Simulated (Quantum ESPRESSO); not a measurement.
# Magnetic state of YFe2Si2 from several starts, part 2 of 3

Does YFe2Si2 prefer parallel or opposed moments, or none?

Quantum ESPRESSO 7.5; PBEsol; plane waves with GBRV 1.5 PBEsol potentials, no spin-orbit coupling.

So far, absolute magnetization (μB): step 2 (run 1 (ferro ++)) 0.546.

### Step 3. Start 2: antiferro q=(0,1/2,0) +−+−

This order needs a doubled cell of 10 atoms. The wavevector q is in fractions of the reciprocal vectors of the crystal's primitive cell, as the cells of these inputs are built from it; moments change sign between cells as cos(2π q·R).

File pw.in:

```
&CONTROL
  calculation = 'scf'
  prefix = 'pwscf'
  outdir = './tmp'
  pseudo_dir = './pseudo'
  disk_io = 'nowf'
/
&SYSTEM
  ibrav = 0
  nat = 10
  ntyp = 4
  ecutwfc = 40
  ecutrho = 280
  nbnd = 66
  occupations = 'smearing'
  smearing = 'fd'
  degauss = 0.00734986
  nspin = 2
  starting_magnetization(1) = 0
  starting_magnetization(2) = 0.175
  starting_magnetization(3) = -0.175
  starting_magnetization(4) = 0
/
&ELECTRONS
  conv_thr = 2d-08
  electron_maxstep = 150
  mixing_beta = 0.3
/
ATOMIC_SPECIES
Y      88.9058 y_pbesol_v1.4.uspp.F.UPF
Fe1    55.8450 fe_pbesol_v1.5.uspp.F.UPF
Fe2    55.8450 fe_pbesol_v1.5.uspp.F.UPF
Si     28.0850 si_pbesol_v1.uspp.F.UPF
CELL_PARAMETERS angstrom
  -1.9615000000    1.9615000000    4.9755000000
   3.9230000000   -3.9230000000    9.9510000000
   1.9615000000    1.9615000000   -4.9755000000
ATOMIC_POSITIONS crystal
Y       0.0000000000    0.0000000000    0.0000000000
Y       0.0000000000    0.5000000000    0.0000000000
Fe1     0.7500000000    0.1250000000    0.5000000000
Fe2     0.7500000000    0.6250000000    0.5000000000
Fe1     0.2500000000    0.3750000000    0.5000000000
Fe2     0.2500000000    0.8750000000    0.5000000000
Si      0.6373464200    0.3186732100    0.0000000000
Si      0.6373464200    0.8186732100    0.0000000000
Si      0.3626535800    0.1813267900    0.0000000000
Si      0.3626535800    0.6813267900    0.0000000000
K_POINTS automatic
10 5 10 0 0 0
```

On the command line:

```sh
OMP_NUM_THREADS=1 mpirun -n 4 pw.x -nk 4 -in pw.in > pw.out
```

Output:

```text
[banner, memory and clock lines left out]
Program PWSCF v.7.5 starts

     Message from routine setup:
     using ibrav=0 with symmetry is DISCOURAGED, use correct ibrav instead

     bravais-lattice index     =            0
     lattice parameter (alat)  =      10.7649  a.u.
     unit-cell volume          =    1033.4749 (a.u.)^3
     number of atoms/cell      =           10
     number of atomic types    =            4
     number of electrons       =       102.00
     number of Kohn-Sham states=           66
     kinetic-energy cutoff     =      40.0000  Ry
     charge density cutoff     =     280.0000  Ry
     scf convergence threshold =      2.0E-08
     mixing beta               =       0.3000
     number of iterations used =            8  plain     mixing
     Exchange-correlation= SLA  PW   PSX  PSC
                           (   1   4  10   8   0   0   0)

     celldm(1)=  10.764900  celldm(2)=   0.000000  celldm(3)=   0.000000
     celldm(4)=   0.000000  celldm(5)=   0.000000  celldm(6)=   0.000000

     crystal axes: (cart. coord. in units of alat)
               a(1) = (  -0.344332   0.344332   0.873425 )
               a(2) = (   0.688664  -0.688664   1.746850 )
               a(3) = (   0.344332   0.344332  -0.873425 )

     reciprocal axes: (cart. coord. in units 2 pi/alat)
               b(1) = (  0.000000  1.452088  0.572459 )
               b(2) = (  0.726044  0.000000  0.286230 )
               b(3) = (  1.452088  1.452088  0.000000 )

     PseudoPot. # 1 for Y  read from file:
     y_pbesol_v1.4.uspp.F.UPF
     Pseudo is Ultrasoft + core correction, Zval = 11.0

     PseudoPot. # 2 for Fe read from file:
     fe_pbesol_v1.5.uspp.F.UPF
     Pseudo is Ultrasoft + core correction, Zval = 16.0

     PseudoPot. # 3 for Fe read from file:
     fe_pbesol_v1.5.uspp.F.UPF
     Pseudo is Ultrasoft + core correction, Zval = 16.0

     PseudoPot. # 4 for Si read from file:
     si_pbesol_v1.uspp.F.UPF
     Pseudo is Ultrasoft + core correction, Zval =  4.0

     atomic species   valence    mass     pseudopotential
     Y                11.00    88.90580     Y ( 1.00)
     Fe1              16.00    55.84500     Fe( 1.00)
     Fe2              16.00    55.84500     Fe( 1.00)
     Si                4.00    28.08500     Si( 1.00)

     Starting magnetic structure
     atomic species   magnetization
     Y               0.000
     Fe1             0.175
     Fe2            -0.175
     Si              0.000

      4 Sym. Ops., with inversion, found ( 2 have fractional translation)

   Cartesian axes

     site n.     atom                  positions (alat units)
         1        Y      tau(   1) = (   0.0000000   0.0000000   0.0000000  )
         2        Y      tau(   2) = (   0.3443318  -0.3443318   0.8734250  )
         3        Fe1    tau(   3) = (   0.0000000   0.3443318   0.4367125  )
         4        Fe2    tau(   4) = (   0.3443318  -0.0000000   1.3101374  )
         5        Fe1    tau(   5) = (   0.3443318   0.0000000   0.4367125  )
         6        Fe2    tau(   6) = (   0.6886637  -0.3443318   1.3101374  )
         7        Si     tau(   7) = (  -0.0000000  -0.0000000   1.1133485  )
         8        Si     tau(   8) = (   0.3443318  -0.3443318   1.9867735  )
         9        Si     tau(   9) = (   0.0000000   0.0000000   0.6335014  )
        10        Si     tau(  10) = (   0.3443318  -0.3443318   1.5069263  )

     number of k points=   141  Fermi-Dirac smearing, width (Ry)=  0.0073

     Number of k-points >= 100: set verbosity='high' to print them.

     Dense  grid:    81695 G-vectors     FFT dimensions: (  60, 120,  60)

     Smooth grid:    35383 G-vectors     FFT dimensions: (  45,  90,  45)

     Check: negative core charge=   -0.000024
     Generating pointlists ...
     new r_m :   0.2239 (alat units)  2.4106 (a.u.) for type    1
     new r_m :   0.1636 (alat units)  1.7611 (a.u.) for type    2
     new r_m :   0.1636 (alat units)  1.7611 (a.u.) for type    3
     new r_m :   0.1636 (alat units)  1.7611 (a.u.) for type    4

     Initial potential from superposition of free atoms

     starting charge      97.9891, renormalised to     102.0000
     Starting wfcs are   94 randomized atomic wfcs

     Self-consistent Calculation

     iteration #  1     ecut=    40.00 Ry     beta= 0.30
     Davidson diagonalization with overlap
     ethr =  1.00E-02,  avg # of iterations =  2.6

     total energy              =   -1224.63794015 Ry
     estimated scf accuracy    <       2.52275265 Ry

     total magnetization       =    -0.00 Bohr mag/cell
     absolute magnetization    =     6.83 Bohr mag/cell

     iteration #  2     ecut=    40.00 Ry     beta= 0.30
     Davidson diagonalization with overlap
     ethr =  2.47E-03,  avg # of iterations =  2.0

     total energy              =   -1224.67987258 Ry
     estimated scf accuracy    <       0.57404919 Ry

     total magnetization       =     0.00 Bohr mag/cell
     absolute magnetization    =     6.42 Bohr mag/cell

     [... further iterations left out ...]

     iteration # 20     ecut=    40.00 Ry     beta= 0.30
     Davidson diagonalization with overlap
     ethr =  7.82E-11,  avg # of iterations =  5.3

     total energy              =   -1224.87991579 Ry
     estimated scf accuracy    <       0.00000008 Ry

     total magnetization       =     0.01 Bohr mag/cell
     absolute magnetization    =     0.02 Bohr mag/cell

     iteration # 21     ecut=    40.00 Ry     beta= 0.30
     Davidson diagonalization with overlap
     ethr =  7.82E-11,  avg # of iterations =  1.2

     Magnetic moment per site  (integrated on atomic sphere of radius R)
     atom   1 (R=0.224)  charge=  8.8968  magn= -0.0001
     atom   2 (R=0.224)  charge=  8.8968  magn= -0.0001
     atom   3 (R=0.164)  charge= 14.0428  magn=  0.0031
     atom   4 (R=0.164)  charge= 14.0428  magn=  0.0047
     atom   5 (R=0.164)  charge= 14.0428  magn=  0.0031
     atom   6 (R=0.164)  charge= 14.0428  magn=  0.0047
     atom   7 (R=0.164)  charge=  1.6897  magn= -0.0001
     atom   8 (R=0.164)  charge=  1.6897  magn= -0.0002
     atom   9 (R=0.164)  charge=  1.6897  magn= -0.0001
     atom  10 (R=0.164)  charge=  1.6897  magn= -0.0002

     End of self-consistent calculation

     Number of k-points >= 100: set verbosity='high' to print the bands.

     the Fermi energy is    12.9556 ev

!    total energy              =   -1224.87991581 Ry
     estimated scf accuracy    <       0.00000001 Ry
     smearing contrib. (-TS)   =      -0.02333946 Ry
     internal energy E=F+TS    =   -1224.85657635 Ry

     The total energy is F=E-TS. E is the sum of the following terms:
     one-electron contribution =    -776.99362673 Ry
     hartree contribution      =     435.20071113 Ry
     xc contribution           =    -187.58398431 Ry
     ewald contribution        =    -695.47967645 Ry

     total magnetization       =     0.02 Bohr mag/cell
     absolute magnetization    =     0.02 Bohr mag/cell

     convergence has been achieved in  21 iterations
```

The job ended after 19 min (4 MPI ranks of Intel Xeon Platinum 8375C at 2.90GHz (Ice Lake), shared host; peak memory 2.2 GiB).

Spin moment in the atom's sphere by atom:

| atom | spin moment in the atom's sphere (μB) |
| --- | --- |
| Y1 | -0.0001 |
| Y2 | -0.0001 |
| Fe3 | 0.0031 |
| Fe4 | 0.0047 |
| Fe5 | 0.0031 |
| Fe6 | 0.0047 |
| Si7 | -0.0001 |
| Si8 | -0.0002 |
| Si9 | -0.0001 |
| Si10 | -0.0002 |

Numbers from this step:

| Item | Value |
| --- | --- |
| smearing term TS | 0.3175 eV |
| magnetization | 0.015 μB |
| absolute magnetization | 0.018 μB |
| final state | non-magnetic |

Spin density in the ab plane at fractional z = 0.000, with atoms of Y and Si within 0.2 Å of it.

Values in units of 1e-4 e/Å³, 24 rows by 16 columns, each cell a mean:
```
-0.1 -0.1 -0.1 -0.1 -0.1 -0.2 -0.2 -0.2 -0.2 -0.1 -0.1 -0.2 -0.2 -0.3 -0.3 -0.2
-0.1 -0.1 -0.1 -0.1 -0.1 -0.2 -0.3 -0.4 -0.5 -0.4 -0.3 -0.3 -0.3 -0.3 -0.3 -0.3
-0.2 -0.1 -0.1 -0.1 -0.1 -0.1 -0.2 -0.4 -0.6 -0.5 -0.5 -0.5 -0.4 -0.3 -0.3 -0.2
-0.2 -0.2 -0.2 -0.1 -0.1  0.0 -0.1 -0.2 -0.2 -0.4 -0.8 -0.4 -0.6 -0.4 -0.2 -0.2
-0.2 -0.3 -0.4 -0.4 -0.2 -0.1  0.0  0.0  0.0 -0.1 -1.5 -0.6 -0.6 -0.6 -0.3 -0.2
-0.2 -0.3 -0.6 -0.7 -0.5 -0.2  0.0  0.0  0.0  0.0  0.0 -0.3 -0.7 -0.7 -0.5 -0.2
-0.2 -0.3 -0.6 -0.8 -0.4 -0.3 -0.1  0.0  0.0  0.0 -0.1 -0.2 -0.5 -0.6 -0.5 -0.3
-0.2 -0.2 -0.4 -0.6 -0.4 -1.2 -1.5  0.0 -0.1  0.0  0.0 -0.1 -0.2 -0.3 -0.3 -0.2
-0.2 -0.2 -0.3 -0.4 -0.5 -0.4 -0.3 -0.3 -0.4 -0.2 -0.1  0.0 -0.1 -0.1 -0.2 -0.2
-0.2 -0.3 -0.3 -0.3 -0.4 -0.4 -0.5 -0.6 -0.6 -0.4 -0.2 -0.1 -0.1 -0.1 -0.1 -0.1
-0.2 -0.3 -0.3 -0.3 -0.2 -0.2 -0.2 -0.3 -0.3 -0.3 -0.2 -0.1 -0.1 -0.1 -0.1 -0.1
-0.2 -0.2 -0.2 -0.2 -0.2 -0.1 -0.1 -0.1 -0.1 -0.1 -0.1 -0.2 -0.2 -0.1 -0.1 -0.1
-0.1 -0.1 -0.1 -0.1 -0.2 -0.2 -0.2 -0.2 -0.2 -0.1 -0.1 -0.2 -0.2 -0.2 -0.3 -0.2
-0.1 -0.1 -0.1 -0.1 -0.1 -0.2 -0.3 -0.5 -0.5 -0.4 -0.3 -0.2 -0.2 -0.3 -0.3 -0.3
-0.2 -0.1 -0.1 -0.1  0.0 -0.1 -0.2 -0.5 -0.6 -0.5 -0.5 -0.4 -0.3 -0.3 -0.2 -0.2
-0.1 -0.1 -0.1 -0.1  0.0  0.0 -0.1 -0.2 -0.2 -0.4 -0.7 -0.4 -0.4 -0.3 -0.2 -0.1
-0.1 -0.2 -0.3 -0.2 -0.1  0.0  0.0  0.0  0.0 -0.1 -1.2 -0.4 -0.4 -0.4 -0.1  0.0
 0.0 -0.2 -0.3 -0.4 -0.3 -0.1  0.0  0.0  0.0  0.0  0.0 -0.2 -0.4 -0.4 -0.2  0.0
 0.0 -0.1 -0.3 -0.5 -0.3 -0.2 -0.1  0.0  0.0  0.0  0.0 -0.1 -0.3 -0.4 -0.3 -0.1
-0.1 -0.1 -0.2 -0.4 -0.3 -1.0 -1.3  0.0 -0.1 -0.1  0.0  0.0 -0.1 -0.2 -0.2 -0.1
-0.2 -0.2 -0.2 -0.3 -0.5 -0.4 -0.3 -0.3 -0.4 -0.2 -0.1  0.0  0.0 -0.1 -0.1 -0.1
-0.2 -0.2 -0.3 -0.3 -0.3 -0.4 -0.5 -0.6 -0.6 -0.4 -0.2 -0.1 -0.1 -0.1 -0.1 -0.1
-0.2 -0.3 -0.3 -0.3 -0.2 -0.2 -0.2 -0.3 -0.4 -0.3 -0.3 -0.2 -0.1 -0.1 -0.1 -0.1
-0.2 -0.2 -0.2 -0.2 -0.2 -0.1 -0.1 -0.1 -0.1 -0.1 -0.2 -0.2 -0.2 -0.1 -0.1 -0.1
```
Columns run along a (5.7 Å), rows up along b (11.4 Å). Atoms in or near the plane, at fractional coordinates: Y at (0.00, 0.00), Y at (0.00, 0.50), Si at (0.64, 0.32), Si at (0.64, 0.82), Si at (0.36, 0.18), Si at (0.36, 0.68).

Valence density in the ab plane at fractional z = 0.000, with atoms of Y and Si within 0.2 Å of it. It is the smooth field of the valence electrons, not physical close to the nuclei.

Ten steps, logarithmic in the rise over the least value, from '_' (0.1 e/Å³) to '@' (2.9 e/Å³), each cell a mean:
```
%%@@@@**::::--======--..__==%%@@
@@@@%%**--::--==++++==::..__--##
--++++--..::--==++==++==--..__..
..::::......--==--==**====--::..
--------------======%%++==++==--
====++++============----++++++==
====++++--==--==================
::--==++==##%%::==--::::::----::
....::--====--::====::....::::::
==..__..--==++++++==--..--++##**
@@##--__..--========--::==##@@@@
%%@@##--..::--====--::..--##@@%%
%%@@@@**::::--======--..__==%%@@
@@@@%%**--::--==++++==::..__--##
--++++--..::--==++==++==--..__..
..::::......--==--==**====--::..
--------------======%%++==++==--
====++++============----++++++==
====++++--==--==================
::--==++==##%%::==--::::::----::
....::--====--::====::....::::::
==..__..--==++++++==--..--++##**
@@##--__..--========--::==##@@@@
%%@@##--..::--====--::..--##@@%%
```
Columns run along a (5.7 Å), rows up along b (11.4 Å). Atoms in or near the plane, at fractional coordinates: Y at (0.00, 0.00), Y at (0.00, 0.50), Si at (0.64, 0.32), Si at (0.64, 0.82), Si at (0.36, 0.18), Si at (0.36, 0.68).

### Step 4. Run 3 (antiferro q=(1/2,1/2,1/2) +−+−)

The cell is doubled to 10 atoms to hold this order.

File pw.in:

```
&CONTROL
  calculation = 'scf'
  prefix = 'pwscf'
  outdir = './tmp'
  pseudo_dir = './pseudo'
  disk_io = 'nowf'
/
&SYSTEM
  ibrav = 0
  nat = 10
  ntyp = 4
  ecutwfc = 40
  ecutrho = 280
  nbnd = 66
  occupations = 'smearing'
  smearing = 'fd'
  degauss = 0.00734986
  nspin = 2
  starting_magnetization(1) = 0
  starting_magnetization(2) = 0.175
  starting_magnetization(3) = -0.175
  starting_magnetization(4) = 0
/
&ELECTRONS
  conv_thr = 2d-08
  electron_maxstep = 150
  mixing_beta = 0.3
/
ATOMIC_SPECIES
Y      88.9058 y_pbesol_v1.4.uspp.F.UPF
Fe1    55.8450 fe_pbesol_v1.5.uspp.F.UPF
Fe2    55.8450 fe_pbesol_v1.5.uspp.F.UPF
Si     28.0850 si_pbesol_v1.uspp.F.UPF
CELL_PARAMETERS angstrom
  -3.9230000000    3.9230000000    9.9510000000
   0.0000000000    0.0000000000    9.9510000000
   0.0000000000    3.9230000000    0.0000000000
ATOMIC_POSITIONS crystal
Y       0.0000000000    0.0000000000    0.0000000000
Y       0.5000000000    0.0000000000    0.0000000000
Fe1     0.0000000000    0.2500000000    0.5000000000
Fe2     0.5000000000    0.2500000000    0.5000000000
Fe1     0.5000000000    0.7500000000    0.5000000000
Fe2     0.0000000000    0.7500000000    0.5000000000
Si      0.0000000000    0.6373464200    0.0000000000
Si      0.5000000000    0.6373464200    0.0000000000
Si      0.0000000000    0.3626535800    0.0000000000
Si      0.5000000000    0.3626535800    0.0000000000
K_POINTS automatic
5 10 10 0 0 0
```

Output:

```text
     [... lines left out ...]
Program PWSCF v.7.5 starts
     [... lines left out ...]
     number of atoms/cell      =           10
     [... lines left out ...]
     number of electrons       =       102.00
     number of Kohn-Sham states=           66
     kinetic-energy cutoff     =      40.0000  Ry
     charge density cutoff     =     280.0000  Ry
     scf convergence threshold =      2.0E-08
     [... lines left out ...]
     16 Sym. Ops., with inversion, found ( 8 have fractional translation)
     [... lines left out ...]
     number of k points=    63  Fermi-Dirac smearing, width (Ry)=  0.0073
     [... lines left out ...]
     iteration # 20     ecut=    40.00 Ry     beta= 0.30
     [... lines left out ...]
     Magnetic moment per site  (integrated on atomic sphere of radius R)
     atom   1 (R=0.112)  charge=  8.8977  magn=  0.0000
     atom   2 (R=0.112)  charge=  8.8977  magn=  0.0000
     atom   3 (R=0.082)  charge= 14.0406  magn=  0.3486
     atom   4 (R=0.082)  charge= 14.0406  magn= -0.3490
     atom   5 (R=0.082)  charge= 14.0406  magn=  0.3486
     atom   6 (R=0.082)  charge= 14.0406  magn= -0.3490
     atom   7 (R=0.082)  charge=  1.6898  magn=  0.0126
     atom   8 (R=0.082)  charge=  1.6897  magn= -0.0126
     atom   9 (R=0.082)  charge=  1.6897  magn= -0.0126
     atom  10 (R=0.082)  charge=  1.6898  magn=  0.0126
     [... lines left out ...]
     the Fermi energy is    12.9745 ev
!    total energy              =   -1224.88025173 Ry
     estimated scf accuracy    <       0.00000001 Ry
     smearing contrib. (-TS)   =      -0.02221369 Ry
     [... lines left out ...]
     total magnetization       =    -0.00 Bohr mag/cell
     absolute magnetization    =     1.61 Bohr mag/cell
     convergence has been achieved in  20 iterations
```

Wall time 8.1 min (4 MPI ranks); peak memory 1.6 GiB; 32 min of CPU time.

Spin moment in the atom's sphere by atom:

| atom | spin moment in the atom's sphere (μB) |
| --- | --- |
| Y1 | 0.000 |
| Y2 | 0.000 |
| Fe3 | 0.349 |
| Fe4 | -0.349 |
| Fe5 | 0.349 |
| Fe6 | -0.349 |
| Si7 | 0.013 |
| Si8 | -0.013 |
| Si9 | -0.013 |
| Si10 | 0.013 |

Numbers from this step:

| Property | Result |
| --- | --- |
| smearing term TS | 0.3022 eV |
| magnetization | 0 μB |
| absolute magnetization | 1.61 μB |
| final state | antiferromagnetic |

### Step 5. Start 4: no spin polarisation

File pw.in:

```
&CONTROL
  calculation = 'scf'
  prefix = 'pwscf'
  outdir = './tmp'
  pseudo_dir = './pseudo'
  disk_io = 'nowf'
/
&SYSTEM
  ibrav = 0
  nat = 5
  ntyp = 3
  ecutwfc = 40
  ecutrho = 280
  nbnd = 35
  occupations = 'smearing'
  smearing = 'fd'
  degauss = 0.00734986
/
&ELECTRONS
  conv_thr = 1d-08
  electron_maxstep = 150
  mixing_beta = 0.3
/
ATOMIC_SPECIES
Y      88.9058 y_pbesol_v1.4.uspp.F.UPF
Fe     55.8450 fe_pbesol_v1.5.uspp.F.UPF
Si     28.0850 si_pbesol_v1.uspp.F.UPF
CELL_PARAMETERS angstrom
  -1.9615000000    1.9615000000    4.9755000000
   1.9615000000   -1.9615000000    4.9755000000
   1.9615000000    1.9615000000   -4.9755000000
ATOMIC_POSITIONS crystal
Y       0.0000000000    0.0000000000    0.0000000000
Fe      0.7500000000    0.2500000000    0.5000000000
Fe      0.2500000000    0.7500000000    0.5000000000
Si      0.6373464200    0.6373464200    0.0000000000
Si      0.3626535800    0.3626535800    0.0000000000
K_POINTS automatic
10 10 10 0 0 0
```

Output:

```text
     [... lines left out ...]
Program PWSCF v.7.5 starts
     [... lines left out ...]
     number of atoms/cell      =            5
     [... lines left out ...]
     number of electrons       =        51.00
     number of Kohn-Sham states=           35
     kinetic-energy cutoff     =      40.0000  Ry
     charge density cutoff     =     280.0000  Ry
     scf convergence threshold =      1.0E-08
     [... lines left out ...]
     16 Sym. Ops., with inversion, found
     [... lines left out ...]
     number of k points=   102  Fermi-Dirac smearing, width (Ry)=  0.0073
     [... lines left out ...]
     iteration # 12     ecut=    40.00 Ry     beta= 0.30
     [... lines left out ...]
     the Fermi energy is    12.9556 ev
!    total energy              =    -612.43996196 Ry
     estimated scf accuracy    <          3.1E-09 Ry
     smearing contrib. (-TS)   =      -0.01166972 Ry
     [... lines left out ...]
     convergence has been achieved in  12 iterations
```

The job ended after 60 s (4 MPI ranks; peak memory 0.55 GiB).

This step gave:

- smearing term TS: 0.1588 eV
- final state: non-magnetic (no spin polarisation)

### Step 6. The states side by side

An order is kept where moments of 0.15 μB or more survive with the typed signs; meshes match where a doubled cell samples the same k points as the first cell.

Orders:

| start | final state | typed order kept | energy over the lowest (meV a seeded atom) | largest site moment (μB) | net moment (μB a cell of the first run) | mesh matched | CPU time (s) |
| --- | --- | --- | --- | --- | --- | --- | --- |
| ferro ++ | ferromagnetic | yes | 0.894 | 0.2345 | 0.447 | yes | 688.2 |
| antiferro q=(0,1/2,0) +-+- | non-magnetic | no | 1.143 | 0.004718 | 0.007512 | yes | 4555 |
| antiferro q=(1/2,1/2,1/2) +-+- | antiferromagnetic | yes | 0 | 0.349 | 0 | yes | 1946 |
| no spin polarisation | non-magnetic | - | 1.115 | 0 | 0 | yes | 238.7 |

[end of part 2 of 3]

[Logs and program files are shortened in this print: banners, set-up blocks, solver, clock and traceback lines can be left out without a mark of their own.]

[Logs are printed without paths, hosts, clocks, repeated set-up lines and the standing remarks that a program may print on its own settings, such as how far it seeks lower states.]

[Hosts, paths, dates, database ids (printed as entryN), source tags and the programs' standing remarks are cut or masked in the printed files.]

[Where a cell is said to come from a database of computed structures, the database is the Materials Project.]
